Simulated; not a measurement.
# Ge_Al (0) in a 80-atom cell of Al2O3 (R-3c)

Aim: the structure, spin and electronic states of Ge_Al in Al2O3 (R-3c) with charge 0. The model is a cell of 80 host atoms with 1 Al taken out and 1 Ge put in.

Main program and level: unnamed code; plane-wave PAW DFT, PBEsol; relaxation and single points of a defect supercell.

**1. The starting structure**

The cell holds 80 atoms: 31 Al, 1 Ge and 48 O. Its edges and angles: a = 10.278 Å, b = 10.278 Å, c = 10.278 Å, α = 55.3°, β = 55.3°, γ = 55.3°. It derives from Al2O3 (space group R-3c). Nearest the centre at fractional (0.426, 0.426, 0.426): Ge2 at 0.00 Å, O49 at 1.86 Å, O20 at 1.86 Å, O26 at 1.86 Å, O47 at 1.97 Å, O25 at 1.97 Å, O18 at 1.97 Å, Al1 at 2.66 Å.

Structure file:

```xyz
80
Lattice="4.7733 2.7559 8.6752 -4.7733 2.7559 8.6752 0.0000 -5.5117 8.6752" Properties=species:S:1:pos:R:3 pbc="T T T"
Al    0.0000    0.0000    8.4317
Ge    0.0000    0.0000   11.0876
Al    0.0000    0.0000    1.9253
Al    0.0000    0.0000    4.5811
O     0.9268   -1.3779    5.4220
O     1.6567    0.1137    7.5908
O    -1.6567   -0.1137    5.4220
O     0.7299    1.4916    5.4220
O    -0.7299   -1.4916    7.5908
O    -0.9268    1.3779    7.5908
Al    0.0000   -2.7559   12.7694
Al    0.0000   -2.7559   15.4252
Al    0.0000   -2.7559    6.2629
Al    0.0000   -2.7559    8.9188
O     0.9268   -4.1338    9.7597
O     1.6567   -2.6422   11.9285
O    -1.6567   -2.8696    9.7597
O     0.7299   -1.2642    9.7597
O    -0.7299   -4.2475   11.9285
O    -0.9268   -1.3779   11.9285
Al   -2.3867    1.3779   12.7694
Al   -2.3867    1.3779   15.4252
Al   -2.3867    1.3779    6.2629
Al   -2.3867    1.3779    8.9188
O    -1.4598    0.0000    9.7597
O    -0.7299    1.4916   11.9285
O    -4.0434    1.2642    9.7597
O    -1.6567    2.8696    9.7597
O    -3.1166   -0.1137   11.9285
O    -3.3135    2.7559   11.9285
Al   -2.3867   -1.3779   17.1070
Al   -2.3867   -1.3779   19.7628
Al   -2.3867   -1.3779   10.6005
Al   -2.3867   -1.3779   13.2564
O    -1.4598   -2.7559   14.0973
O    -0.7299   -1.2642   16.2661
O    -4.0434   -1.4916   14.0973
O    -1.6567    0.1137   14.0973
O    -3.1166   -2.8696   16.2661
O    -3.3135    0.0000   16.2661
Al    2.3867    1.3779   12.7694
Al    2.3867    1.3779   15.4252
Al    2.3867    1.3779    6.2629
Al    2.3867    1.3779    8.9188
O     3.3135    0.0000    9.7597
O     4.0434    1.4916   11.9285
O     0.7299    1.2642    9.7597
O     3.1166    2.8696    9.7597
O     1.6567   -0.1137   11.9285
O     1.4598    2.7559   11.9285
Al    2.3867   -1.3779   17.1070
Al    2.3867   -1.3779   19.7628
Al    2.3867   -1.3779   10.6005
Al    2.3867   -1.3779   13.2564
O     3.3135   -2.7559   14.0973
O     4.0434   -1.2642   16.2661
O     0.7299   -1.4916   14.0973
O     3.1166    0.1137   14.0973
O     1.6567   -2.8696   16.2661
O     1.4598    0.0000   16.2661
Al    0.0000    2.7559   17.1070
Al    0.0000    2.7559   19.7628
Al    0.0000    2.7559   10.6005
Al    0.0000    2.7559   13.2564
O     0.9268    1.3779   14.0973
O     1.6567    2.8696   16.2661
O    -1.6567    2.6422   14.0973
O     0.7299    4.2475   14.0973
O    -0.7299    1.2642   16.2661
O    -0.9268    4.1338   16.2661
Al    0.0000    0.0000   21.4446
Al    0.0000    0.0000   24.1004
Al    0.0000    0.0000   14.9382
Al    0.0000    0.0000   17.5940
O     0.9268   -1.3779   18.4349
O     1.6567    0.1137   20.6037
O    -1.6567   -0.1137   18.4349
O     0.7299    1.4916   18.4349
O    -0.7299   -1.4916   20.6037
O    -0.9268    1.3779   20.6037
```

Screening for the image-charge correction: ε∞ = (3.29, 3.29, 3.26), ε0 = (9.66, 9.66, 11.75), from a response run on this crystal (DFPT, PBEsol) at that run's own cell.

The cell's shortest repeat is 9.5 Å.

The run is spin-polarised, with the moment locked to 1 μB.

**2. Relaxing the atoms, PBEsol**

Each atom starts 0.05 Å or so off its site in a random direction: a symmetric start keeps its symmetry, and would miss off-centre moves and Jahn–Teller distortions. Forces are taken at one point at (¼, ¼, ¼). The electron count is odd, so at least one spin is unpaired; this run locks the moment at 1 μB.

The input, q0_M1.relax/input.yaml:

```yaml
crystal:
  lattice:
    - [2.38665266, 1.37793456, 4.33762254]
    - [-2.38665266, 1.37793456, 4.33762254]
    - [0.0, -2.75586912, 4.33762254]
  atoms:
    - { symbol: Al, position: [0.6479532, 0.6479532, 0.6479532] }
    - { symbol: Al, position: [0.8520468, 0.8520468, 0.8520468] }
    - { symbol: Al, position: [0.1479532, 0.1479532, 0.1479532] }
    - { symbol: Al, position: [0.3520468, 0.3520468, 0.3520468] }
    - { symbol: O, position: [0.44416831, 0.05583169, 0.75] }
    - { symbol: O, position: [0.94416831, 0.25, 0.55583169] }
    - { symbol: O, position: [0.05583169, 0.75, 0.44416831] }
    - { symbol: O, position: [0.75, 0.44416831, 0.05583169] }
    - { symbol: O, position: [0.25, 0.55583169, 0.94416831] }
    - { symbol: O, position: [0.55583169, 0.94416831, 0.25] }
  supercell: [2, 2, 2]
  defects: [{ substitution: { at: 1, symbol: Ge } }]
basis:
  ecutwfc: 420
  xc_grid: 2
hamiltonian:
  xc: pbesol
  pseudopotentials: { kind: paw, paw: { folder: soft_1 }, xc_functional: pbe }
kpoints:
  mp_grid: { grid: [1, 1, 1], shift: [0.25, 0.25, 0.25] }
magnetization:
  spin_polarized: true
  initial_magnetization: 1
  spin_locking: { lock_magnetization: hard }
scf:
  occupations: { method: fixed }
  max_iter: 100
output:
  forces: true
  charged_corrections: { epsilon: [3.29, 3.29, 3.26], static_epsilon: [9.66, 9.66, 11.75] }
relax:
  f_tol: 0.02
  max_steps: 80
  random_displacement: { amplitude: 0.05, seed: 7694 }
checkpoint:
  write: "../q0_M1.relax.run"
  compress: false
  write_wavefunctions: true
  write_every: 100000
```

Run with:

```sh
$ dft run input.yaml --threads 4 --pin off --max-ram 7536MiB --backend cpu --events-out ev --progress --plain --runs-dir out
```

Numbers of over 12 decimals in the logs are rounded to 6 here.

Output:

```text
[... repeated set-up lines and file paths are left out, and long positions are rounded to six places ...]
Engine: dft, aarch64-unknown-linux-gnu
Pseudopotentials: kind: paw
Pseudopotential: Al, paw, valence charge 3, recommended cutoff 420 eV (normal), soft_1/Al.paw
Pseudopotential: Ge, paw, valence charge 14, recommended cutoff 420 eV (normal), soft_1/Ge.paw
Pseudopotential: O, paw, valence charge 6, recommended cutoff 420 eV (normal), soft_1/O.paw
Functional definition: PBEsol
  exchange = pbesol_x
  correlation = pbesol_c
Crystal: 80 atoms, lattice volume = 684.717 Å³
Basis set: ecut = 420 eV, 13355 PW (Γ), exchange–correlation on 144×144×144 points (8 copies of the dense FFT grid, shifted against one another)
Bands: 278, of which v1, the nominal top of the filled ones, is band 198 counted from 1 (197 counted from 0)
Symmetry: 1 space group operations
k-points: 1
Non-local potential: Al, projectors of the file, l = 0: 2, l = 1: 2, l = 2: 1
Non-local potential: Ge, projectors of the file, l = 0: 2, l = 1: 2, l = 2: 3, l = 3: 1
Non-local potential: O, projectors of the file, l = 0: 2, l = 1: 2, l = 2: 1
PAW form: soft (Blöchl's): semilocal exchange-correlation on the pseudo side does not see the compensation charge
PAW frozen core: Al, regenerated for the run's functional, and the local potential with it (the file was generated under x = pbe(κ = 0.804, μ = 0.219515), c = pbe(β = 0.066725))
PAW frozen core: Ge, regenerated for the run's functional, and the local potential with it (the file was generated under x = pbe(κ = 0.804, μ = 0.219515), c = pbe(β = 0.066725))
PAW frozen core: O, regenerated for the run's functional, and the local potential with it (the file was generated under x = pbe(κ = 0.804, μ = 0.219515), c = pbe(β = 0.066725))
PAW one-centre angular grid: Al, 110 points (default); XC on 64 Gauss nodes
PAW one-centre angular grid: Ge, 590 points (default); XC on 64 Gauss nodes
PAW one-centre angular grid: O, 110 points (default); XC on 64 Gauss nodes
Initial density: superposition of atomic densities (chi_scale 0.1, normalization cell, long waves kept (reshape's long-wave potential 0.34 eV rms))
Starting moments: Σ|m| = 1 μB on 80 of 80 sites
Initial wavefunctions: pseudopotential atomic-orbital guess
Functional: x = pbesol(κ = 0.804, μ = 0.123457), c = pbesol(β = 0.046)
SCF iter   1: F=—  HF=-47577.691850 eV  |F-HF|=—  |Δ(HF+E_count)|=         —  Δρ=5.92e-2 (↑5.88e-2 ↓5.92e-2)  dr2=9.11e1  dr2_m=1.89e-1  M=1.000 μB ∫|m|=1.071 μB  β_m=0.30  ethr=3.10e-3  ⟨swp⟩=5.0  Hψ=1770  notcnv=0  defer=156
preconditioner: auto → Resta (q_TF=auto, 2.489 Å⁻¹)  ε∞=3.3  [insulator: Δε(μ)=2.297 eV  Ē_g=18.278 eV  n_scr=174 (ndim 8)  ℏωp=27.8 eV  f_vac=0.000  ε∞_Penn≈3.3]
spin=Collinear: Resta preconditioning applied to the charge; magnetization (m = ρ↑ − ρ↓) channel mixes plain (no charge-response kernel on spin).
SCF iter   2: F=—  HF=-47558.121080 eV  |F-HF|=—  |Δ(HF+E_count)|=    1.96e1  Δρ=2.98e-2 (↑2.92e-2 ↓2.98e-2)  dr2=2.40e1  dr2_m=8.19e-2  M=1.000 μB ∫|m|=1.075 μB  β_m=0.44  ethr=3.10e-3  ⟨swp⟩=2.5  Hψ=977  notcnv=0  defer=156
SCF iter   3: F=—  HF=-47551.487248 eV  |F-HF|=—  |Δ(HF+E_count)|=    6.63e0  Δρ=1.23e-2 (↑1.19e-2 ↓1.23e-2)  dr2=2.12e0  dr2_m=4.05e-3  M=1.000 μB ∫|m|=1.088 μB  β_m=0.67  ethr=3.10e-3  ⟨swp⟩=3.0  Hψ=814  notcnv=0  defer=157
SCF iter   4: F=—  HF=-47551.034103 eV  |F-HF|=—  |Δ(HF+E_count)|=   4.53e-1  Δρ=1.82e-3 (↑1.82e-3 ↓1.67e-3)  dr2=4.64e-2  dr2_m=2.00e-4  M=1.000 μB ∫|m|=1.108 μB  β_m=0.66  ethr=5.38e-4  ⟨swp⟩=3.0  Hψ=978  notcnv=0  defer=157
SCF iter   5: F=—  HF=-47551.031798 eV  |F-HF|=—  |Δ(HF+E_count)|=   2.31e-3  Δρ=6.23e-4 (↑6.23e-4 ↓5.94e-4)  dr2=6.28e-3  dr2_m=5.00e-5  M=1.000 μB ∫|m|=1.106 μB  β_m=0.69  ethr=1.17e-5  ⟨swp⟩=3.0  Hψ=808  notcnv=0  defer=157
SCF iter   6: F=—  HF=-47551.033979 eV  |F-HF|=—  |Δ(HF+E_count)|=   2.18e-3  Δρ=1.97e-4 (↑1.97e-4 ↓1.78e-4)  dr2=6.04e-4  dr2_m=3.32e-6  M=1.000 μB ∫|m|=1.108 μB  β_m=0.79  ethr=1.59e-6  ⟨swp⟩=2.0  Hψ=955  notcnv=0  defer=157
SCF iter   7: F=—  HF=-47551.034291 eV  |F-HF|=—  |Δ(HF+E_count)|=   3.12e-4  Δρ=7.30e-5 (↑7.30e-5 ↓7.08e-5)  dr2=1.11e-4  dr2_m=2.19e-7  M=1.000 μB ∫|m|=1.107 μB  β_m=0.72  ethr=1.53e-7  ⟨swp⟩=2.0  Hψ=803  notcnv=0  defer=157
SCF iter   8: F=—  HF=-47551.034293 eV  |F-HF|=—  |Δ(HF+E_count)|=   2.13e-6  Δρ=2.16e-5 (↑2.16e-5 ↓2.02e-5)  dr2=1.23e-5  dr2_m=4.46e-8  M=1.000 μB ∫|m|=1.107 μB  β_m=0.80  ethr=2.81e-8  ⟨swp⟩=2.0  Hψ=800  notcnv=0  defer=157
SCF iter   9: F=-47551.034297 eV  HF=-47551.034297 eV  |F-HF|=4.21e-8  |Δ(HF+E_count)|=   4.58e-6  Δρ=6.09e-6 (↑6.09e-6 ↓5.77e-6)  dr2=1.15e-6  dr2_m=8.19e-9  M=1.000 μB ∫|m|=1.107 μB  ethr=2.53e-9  ⟨swp⟩=3.5  Hψ=1355  notcnv=0
SCF 1 converged in 9 iterations: F = -47551.034297 eV  dr2 = 1.15e-6
  greatest PAW one-centre occupation: 1.000 electrons in one spin orbital (limit 2), on the Ge atom at site 1 (counted from 0), in its partial waves of l = 2
relax step   1: F+E_penalty+E_count = -47551.03429745 eV  Δ(F+E_penalty+E_count) = +0.000e0 eV  max|allowed force component| = 2.682e0 eV/Å  Δτ_max = 0.0000 Å  (9 SCF iters, dr2 threshold 1.00e-5 eV, accepted)
[... the SCF cycles and remarks between the steps are left out from here to the last step ...]
relax step   2: F+E_penalty+E_count = -47552.58742691 eV  Δ(F+E_penalty+E_count) = -1.553e0 eV  max|allowed force component| = 1.819e0 eV/Å  Δτ_max = 0.0658 Å  (5 SCF iters, dr2 threshold 1.00e-4 eV, accepted)
relax step   3: F+E_penalty+E_count = -47553.58941502 eV  Δ(F+E_penalty+E_count) = -1.002e0 eV  max|allowed force component| = 6.558e-1 eV/Å  Δτ_max = 0.1598 Å  (6 SCF iters, dr2 threshold 1.00e-4 eV, accepted)
relax step   4: F+E_penalty+E_count = -47553.65643931 eV  Δ(F+E_penalty+E_count) = -6.702e-2 eV  max|allowed force component| = 3.255e-2 eV/Å  Δτ_max = 0.0356 Å  (5 SCF iters, dr2 threshold 5.59e-5 eV, accepted)
relax step   5: F+E_penalty+E_count = -47553.65644450 eV  Δ(F+E_penalty+E_count) = -5.183e-6 eV  max|allowed force component| = 3.214e-2 eV/Å  Δτ_max = 0.0000 Å  (4 SCF iters, accepted)
SCF iter   1: F=—  HF=-47553.657025 eV  |F-HF|=—  |Δ(HF+E_count)|=         —  Δρ=2.72e-4 (↑1.74e-4 ↓2.72e-4)  dr2=7.13e-4  dr2_m=2.90e-5  M=1.000 μB ∫|m|=1.149 μB  β_m=0.30  ethr=2.00e-6  ⟨swp⟩=4.5  Hψ=1090  notcnv=0  defer=157
SCF iter   2: F=—  HF=-47553.656874 eV  |F-HF|=—  |Δ(HF+E_count)|=   1.51e-4  Δρ=1.81e-4 (↑1.13e-4 ↓1.81e-4)  dr2=2.99e-4  dr2_m=1.49e-5  M=1.000 μB ∫|m|=1.148 μB  β_m=0.56  ethr=1.81e-7  ⟨swp⟩=2.0  Hψ=777  notcnv=0  defer=157
SCF iter   3: F=—  HF=-47553.656791 eV  |F-HF|=—  |Δ(HF+E_count)|=   8.30e-5  Δρ=2.77e-5 (↑2.77e-5 ↓2.34e-5)  dr2=1.58e-5  dr2_m=8.14e-7  M=1.000 μB ∫|m|=1.148 μB  β_m=0.59  ethr=7.58e-8  ⟨swp⟩=2.0  Hψ=801  notcnv=0  defer=157
SCF iter   4: F=—  HF=-47553.657261 eV  |F-HF|=—  |Δ(HF+E_count)|=   4.70e-4  Δρ=1.22e-5 (↑1.22e-5 ↓1.15e-5)  dr2=3.01e-6  dr2_m=6.02e-8  M=1.000 μB ∫|m|=1.148 μB  β_m=0.76  ethr=4.01e-9  ⟨swp⟩=2.0  Hψ=801  notcnv=0  defer=150
SCF iter   5: F=—  HF=-47553.657261 eV  |F-HF|=—  |Δ(HF+E_count)|=   2.18e-8  Δρ=3.14e-6 (↑3.14e-6 ↓3.04e-6)  dr2=2.44e-7  dr2_m=6.25e-10  M=1.000 μB ∫|m|=1.148 μB  β_m=0.74  ethr=7.62e-10  ⟨swp⟩=2.0  Hψ=744  notcnv=0  defer=150
iter 6 did not close the SCF: its close was put off for a magnetic moment that had not settled (scf_convergence_deferred on its scf_iter line)
SCF iter   6: F=-47553.657261 eV  HF=-47553.657261 eV  |F-HF|=1.53e-8  |Δ(HF+E_count)|=   5.21e-8  Δρ=1.37e-6 (↑1.37e-6 ↓1.29e-6)  dr2=3.40e-8  dr2_m=7.46e-10  M=1.000 μB ∫|m|=1.148 μB  β_m=0.73  ethr=2.53e-11  ⟨swp⟩=4.0  Hψ=1407  notcnv=0
SCF iter   7: F=-47553.657261 eV  HF=-47553.657261 eV  |F-HF|=4.15e-10  |Δ(HF+E_count)|=   2.53e-9  Δρ=3.65e-7 (↑3.65e-7 ↓2.85e-7)  dr2=2.64e-9  dr2_m=7.23e-11  M=1.000 μB ∫|m|=1.148 μB  ethr=8.61e-12  ⟨swp⟩=1.0  Hψ=1365  notcnv=0
SCF 6 converged in 7 iterations: F = -47553.657261 eV  dr2 = 2.64e-9
relax step   6: F+E_penalty+E_count = -47553.65726089 eV  Δ(F+E_penalty+E_count) = -8.164e-4 eV  max|allowed force component| = 6.308e-3 eV/Å  Δτ_max = 0.0052 Å  (7 SCF iters, accepted)
NSCF: frozen V_eff on 1 k-points
the band table was solved once a step of the walk had ended and its energy, with any forces and stress, was formed, with the checks that follow a solve (2835 applications of the Hamiltonian). They found nothing against the state; [...]
SCF converged after 7 iterations
Stability checked in part: among states of this total moment the steps that led to this state did not find it unstable. No probe was made; neither looks for a lower state of another moment (fixed_total_moment; see scf.lower_state_search)
Magnetization: 1.0000 μB (198.0000 up, 197.0000 down)
Absolute magnetization: 1.0681 μB (∫|ρ↑−ρ↓|, with the PAW one-centre terms)
Spin contamination: 0.0006 ħ² per cell (⟨S²⟩ above its minimum at these occupations)
Per-site moments (μB) at R_I (Å): [(-0.000373923, 0.770174), (0.205362, 0.809483), (0.000487238, 0.767308), [... 77 left out ...]
Free energy (F): -47553.657261 eV
Harris-Foulkes:  -47553.657261 eV  (|F-HF|=4.15e-10)
Internal energy: -47553.657261 eV  (E = F + TS)
E sigma→0 (E₀):  -47553.657261 eV
Fermi energy:    11.542496 (↑ 11.542496, ↓ 7.611587) eV
--- Per-component energies (eV) ---
  E_band       = 361.296254
  E_kinetic    = 9166.715039
  E_local      = -18164.399337  (includes V_loc(G=0)·N_el)
  E_nonlocal   = 3040.618502
  E_hartree    = 7142.186383
  E_xc         = -4714.876077
  E_vxc        = -5451.641033  (∫ρ·V_xc dr)
  E_paw        = -23695.396800  (= ΣΔE_a)
  E_vpaw       = -2514.407417  (= ΣTr[D̂ρ^β])
  E_aug_tail   = 0.038027  (compensation charges beyond the density's cutoff)
  E_ewald      = -20331.748067
  E_core_change = 3.205069  (= ΣΔE_core)
  E_smearing   = -0.000000  (= −TS)
  E_closure    = 0.000000  (closes the sum)
  Σ components = -47553.657261   (vs F -47553.657261, Δ=0.00e0)
--- Forces (eV/Å), atoms counted from 1 ---
  atom   1  Al    -0.00022843     0.00004955    -0.00531164
  atom   2  Ge     0.00035965     0.00101604    -0.00272583
  [... 15 atoms left out ...]
  atom  18  O     -0.00104413    -0.00343151     0.00285033
  [... 1 atom left out ...]
  atom  20  O      0.00206837    -0.00080502     0.00320204
  [... 4 atoms left out ...]
  atom  25  O     -0.00265500     0.00285380     0.00204674
  atom  26  O     -0.00140028    -0.00041436     0.00275830
  [... 20 atoms left out ...]
  atom  47  O      0.00320739     0.00008645     0.00299954
  [... 1 atom left out ...]
  atom  49  O     -0.00080246     0.00175659     0.00201356
  [... 3 atoms left out ...]
  atom  53  Al    -0.00155695     0.00032896    -0.00052059
  [... 9 atoms left out ...]
  atom  63  Al     0.00102476    -0.00189088     0.00037412
  [... 17 atoms left out ...]
  max |Σ_I F_I| component: 4.78e-5 eV/Å
--- Band table (eV) ---
  k-point 0 ↑: bands = ["-14.7677", "-14.7677", "-14.6922", "-14.6625", [... 270 left out ...] "20.6921", "20.7071", "20.7608", "20.7622"]
  k-point 0 ↓: bands = ["-14.6470", "-14.6469", "-14.5568", "-14.5364", [... 270 left out ...] "20.7089", "20.7222", "20.7732", "20.7784"]
--- Relaxed structure (6 steps of the walk, 6 accepted, 0 SCFs on fresh bases) ---
  F+E_penalty+E_count = -47553.65726089 eV   max|allowed force component| = 6.308e-3 eV/Å
  atoms:
    - { symbol: Al, position: [0.324174, 0.325010, 0.324386] }
    - { symbol: Ge, position: [0.429913, 0.430768, 0.430154] }
    [... 15 atoms left out ...]
    - { symbol: O, position: [0.376603, 0.212772, 0.529012] }
    [... 1 atom left out ...]
    - { symbol: O, position: [0.262490, 0.473445, 0.641659] }
    [... 4 atoms left out ...]
    - { symbol: O, position: [0.211939, 0.529639, 0.376824] }
    - { symbol: O, position: [0.472589, 0.642279, 0.262726] }
    [... 20 atoms left out ...]
    - { symbol: O, position: [0.528800, 0.377443, 0.212138] }
    [... 1 atom left out ...]
    - { symbol: O, position: [0.641449, 0.263334, 0.472823] }
    [... 3 atoms left out ...]
    - { symbol: Al, position: [0.575822, 0.070023, 0.574839] }
    [... 9 atoms left out ...]
    - { symbol: Al, position: [0.574621, 0.576661, 0.069393] }
    [... 17 atoms left out ...]
```

The job ended after 1.9 min (4 threads of Arm Neoverse V1, shared host; peak memory 2.3 GiB).

Relaxation path:

| step | energy less that of the first step (eV) | largest force component (eV/Å) |
| --- | --- | --- |
| 1 | 0.0000 | 2.6815 |
| 2 | -1.5531 | 1.8192 |
| 3 | -2.5551 | 0.6558 |
| 4 | -2.6221 | 0.0326 |
| 5 | -2.6221 | 0.0321 |
| 6 | -2.6230 | 0.0063 |

The atoms that moved most (Å, from the sites as typed, ahead of the random displacement, the mean shift of all atoms taken out):

| atom | dx | dy | dz | length |
| --- | --- | --- | --- | --- |
| O49 | 0.152 | 0.000 | 0.022 | 0.154 |
| O20 | -0.076 | -0.132 | 0.022 | 0.154 |
| O26 | -0.076 | 0.132 | 0.022 | 0.154 |
| Ge2 | 0.000 | 0.000 | 0.110 | 0.110 |
| O47 | -0.003 | 0.063 | -0.058 | 0.086 |
| O18 | 0.056 | -0.028 | -0.058 | 0.086 |
| O25 | -0.053 | -0.034 | -0.058 | 0.085 |
| Al21 | -0.037 | 0.010 | 0.021 | 0.044 |

The largest force component ends at 0.0063 eV/Å, within the tolerance of 0.02 eV/Å. The energy fell by 2.62 eV, counted from the randomly displaced start.

Neighbours of Ge2 at the end:

| atom | distance (Å) |
| --- | --- |
| O20 | 1.962 |
| O26 | 1.962 |
| O49 | 1.963 |
| O25 | 2.128 |
| O18 | 2.128 |
| O47 | 2.128 |
| Al1 | 2.752 |
| Al53 | 2.855 |
| Al33 | 2.855 |
| Al63 | 2.855 |

[end of part 1 of 2]

[Logs are printed without paths, hosts, clocks, repeated set-up lines and the standing remarks that a program may print on its own settings, such as how far it seeks lower states.]

[Hosts, paths, dates, database ids (printed as entryN), source tags and the programs' standing remarks are cut or masked in the printed files.]

[A defect's name tells the site on which it was built; relaxed atoms can leave that site.]

[For some hosts the program warned that the k-mesh of the response run may be too coarse for force constants and the static dielectric constant; such warnings are not shown here.]
